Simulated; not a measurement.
# YCr2Si2: parallel and opposed starts, part 2 of 2

Wanted: the moments of YCr2Si2 and the energy of each order that was tried.

Plane-wave spin-polarised DFT; first run at PBEsol; each input names its own settings.

So far, largest site moment (μB): step 2 (order 1, typed as ferro ++) 0.558; step 3 (run 2 (antiferro +−)) 1.68; step 4 (run 3 (antiferro q=(1/2,1/2,1/2) +−−+)) 1.21.

### 5. Start 4: antiferro q=(0,1/2,0) +−+−

Level of this step: PBEsol; plane-wave spin-polarised DFT, collinear, PAW, self-consistent single point; PAW set soft_1.

The density is converged from the given moments; the state reached depends on that start.

The cell is doubled to 10 atoms to hold this order.

This run holds the same structure in another cell (a 12.014 → 6.007 Å, b 10.706 → 12.014 Å, c 3.854 → 6.007 Å, α 90.0 → 142.6°, β 71.3 → 142.6°, γ 27.0 → 54.0°).

input.yaml

```yaml
crystal:
  lattice:
    - [-1.927033, 1.927033, 5.353044]
    - [3.854066, -3.854066, 10.706088]
    - [1.927033, 1.927033, -5.353044]
  atoms:
    - { symbol: "Y", position: [0.0, 0.0, 0.0] }
    - { symbol: "Y", position: [0.0, 0.5, 0.0] }
    - { symbol: Cr, position: [0.75, 0.125, 0.5], spin: 2.5 }
    - { symbol: Cr, position: [0.75, 0.625, 0.5], spin: -2.5 }
    - { symbol: Cr, position: [0.25, 0.375, 0.5], spin: 2.5 }
    - { symbol: Cr, position: [0.25, 0.875, 0.5], spin: -2.5 }
    - { symbol: Si, position: [0.615627, 0.3078135, 0.0] }
    - { symbol: Si, position: [0.615627, 0.8078135, 0.0] }
    - { symbol: Si, position: [0.384373, 0.1921865, 0.0] }
    - { symbol: Si, position: [0.384373, 0.6921865, 0.0] }
magnetization:
  spin_polarized: true
kpoints:
  mp_grid: { grid: [14, 7, 14] }
hamiltonian:
  xc: pbesol
  pseudopotentials: { kind: paw, paw: { folder: soft_1 }, xc_functional: pbe }
scf:
  occupations: { method: fermi_dirac, width: 0.1 }
  lower_state_search: "off"
checkpoint:
  write: ground.run
  compress: false
  write_wavefunctions: false
  write_every: 100000
```

Run with:

```console
$ dft run input.yaml --threads 4 --pin off --max-ram 8192MiB --backend cpu --events-out ev --progress --plain --runs-dir out
```

Numbers of over 12 decimals in the logs are rounded to 6 here.

The program printed:

```text
[...]
Crystal: 10 atoms, lattice volume = 159.026 Å³
Basis set: ecut = 420 eV, 3109 PW (Γ), FFT grids on a1+a3, a2+2a3, a3
Bands: 63, of which v1, the nominal top of the filled ones, is band 47 counted from 1 (46 counted from 0)
Symmetry: 4 space group operations
[...]
k-points: 372 of 1372
[...]
Starting moments: Σ|m| = 10 μB on 4 of 10 sites
[...]
Free energy (F): -23477.629617 eV
[...]
Internal energy: -23477.297138 eV  (E = F + TS)
E sigma→0 (E₀):  -23477.463378 eV
Entropy (-TS):   -0.332479 eV (-33.248 meV/atom)
Fermi energy:    12.913455 eV
[...]
[key lines of the parts left out:]
SCF converged after 18 iterations
Magnetization: 0.0000 μB (47.0000 up, 47.0000 down)
```

Run time: 2 min. Hardware: 4 threads of Arm Neoverse V2, shared host; peak memory 3.6 GiB; 7.7 min of CPU time.

The run ends antiferromagnetic, with moments up to 0.610 μB, 2.44 meV an atom above the first run in free energy.

### 6. Order 5, typed as antiferro q=(0,0,1/2) +−−+

This order needs a doubled cell of 10 atoms.

This run holds the same structure in another cell (b 12.014 → 6.007 Å, c 6.007 → 12.014 Å).

input.yaml, the sections that differ from step 5:

```yaml
crystal:
  lattice:
    - [-1.927033, 1.927033, 5.353044]
    - [1.927033, -1.927033, 5.353044]
    - [3.854066, 3.854066, -10.706088]
  atoms:
    - { symbol: "Y", position: [0.0, 0.0, 0.0] }
    - { symbol: "Y", position: [0.0, 0.0, 0.5] }
    - { symbol: Cr, position: [0.75, 0.25, 0.25], spin: 2.5 }
    - { symbol: Cr, position: [0.75, 0.25, 0.75], spin: -2.5 }
    - { symbol: Cr, position: [0.25, 0.75, 0.25], spin: -2.5 }
    - { symbol: Cr, position: [0.25, 0.75, 0.75], spin: 2.5 }
    - { symbol: Si, position: [0.615627, 0.615627, 0.0] }
    - { symbol: Si, position: [0.615627, 0.615627, 0.5] }
    - { symbol: Si, position: [0.384373, 0.384373, 0.0] }
    - { symbol: Si, position: [0.384373, 0.384373, 0.5] }
kpoints:
  mp_grid: { grid: [14, 14, 7] }
# magnetization, hamiltonian, scf, checkpoint: as in step 5
```

The program printed:

```text
[...]
Crystal: 10 atoms, lattice volume = 159.026 Å³
Basis set: ecut = 420 eV, 3099 PW (Γ), FFT grids on a1+a2+a3, a2, −a1+a2
Bands: 63, of which v1, the nominal top of the filled ones, is band 47 counted from 1 (46 counted from 0)
Symmetry: 8 space group operations
[...]
k-points: 228 of 1372
[...]
Starting moments: Σ|m| = 10 μB on 4 of 10 sites
[...]
Free energy (F): -23477.601505 eV
[...]
Internal energy: -23477.226338 eV  (E = F + TS)
E sigma→0 (E₀):  -23477.413921 eV
Entropy (-TS):   -0.375168 eV (-37.517 meV/atom)
Fermi energy:    12.943396 eV
[...]
[key lines of the parts left out:]
SCF converged after 22 iterations
Magnetization: 0.0000 μB (47.0000 up, 47.0000 down)
```

Run time: 71 s. Hardware: 4 threads; peak memory 2.4 GiB.

The run ends non-magnetic by the rule used here (no moment over 0.15 μB; the largest is 0.000), 5.25 meV an atom above the first run in free energy.

### 7. Energies of the orders

Lowest of the starts tried; no proof of the ground state; «order kept» is no where a typed moment turned over or fell under 0.15 μB. Ranking, by row:

| typed order | final state | order kept | energy over the lowest (meV an atom) | energy (meV a magnetic atom) | largest moment (μB) | net moment (μB a cell) | atoms |
| --- | --- | --- | --- | --- | --- | --- | --- |
| antiferro +- | antiferromagnetic | yes | 0 | 0 | 1.679 | 0 | 5 |
| antiferro q=(1/2,1/2,1/2) +--+ | antiferromagnetic | yes | 24.85 | 62.12 | 1.213 | 0 | 10 |
| ferro ++ | ferromagnetic | yes | 40.25 | 100.6 | 0.558 | 1.163 | 5 |
| antiferro q=(0,1/2,0) +-+- | antiferromagnetic | yes | 42.69 | 106.7 | 0.61 | 0 | 10 |
| antiferro q=(0,0,1/2) +--+ | non-magnetic | no | 45.51 | 113.8 | 0 | 0 | 10 |

### 8. Summary of results

```json
{
  "lowest state found": "antiferromagnetic (typed antiferro +−)",
  "largest site moment in that state": "1.68 μB",
  "net moment a cell in that state": "0 μB",
  "next state": "antiferromagnetic, 62.1 meV a magnetic atom higher"
}
```

What this shows: Of the runs that finished, the antiferromagnetic state from the start «antiferro +−» lies lowest, with moments up to 1.68 μB, 62 meV a magnetic atom below the next, another antiferromagnetic state. 1 of 5 starts lost or turned typed moments, so their energies belong to the state reached, not the one typed. These are free energies at a smearing of 0.1 eV; extrapolated to zero width the step to the next state is 76.1 meV a magnetic atom.

To bear in mind: Only free energies at a smearing of 0.1 eV are compared; with states at the Fermi level the differences shift at zero width. Only 5 distinct end states were reached, which is no proof of the ground state: further patterns and wavevectors are not in the ranking. The cell is a computed entry of a database, at its computed volume; whether it is the phase that this substance takes at low temperature was not checked, so the results belong to this structure alone. The program's own search for lower states was off in the run that this rests on.

[Logs and program files are shortened in this print: banners, set-up blocks, solver, clock and traceback lines can be left out without a mark of their own.]

[Logs are printed without paths, hosts, clocks, repeated set-up lines and the standing remarks that a program may print on its own settings, such as how far it seeks lower states.]

[Hosts, paths, dates, database ids (printed as entryN), source tags and the programs' standing remarks are cut or masked in the printed files.]

[Where a cell is said to come from a database of computed structures, the database is the Materials Project.]
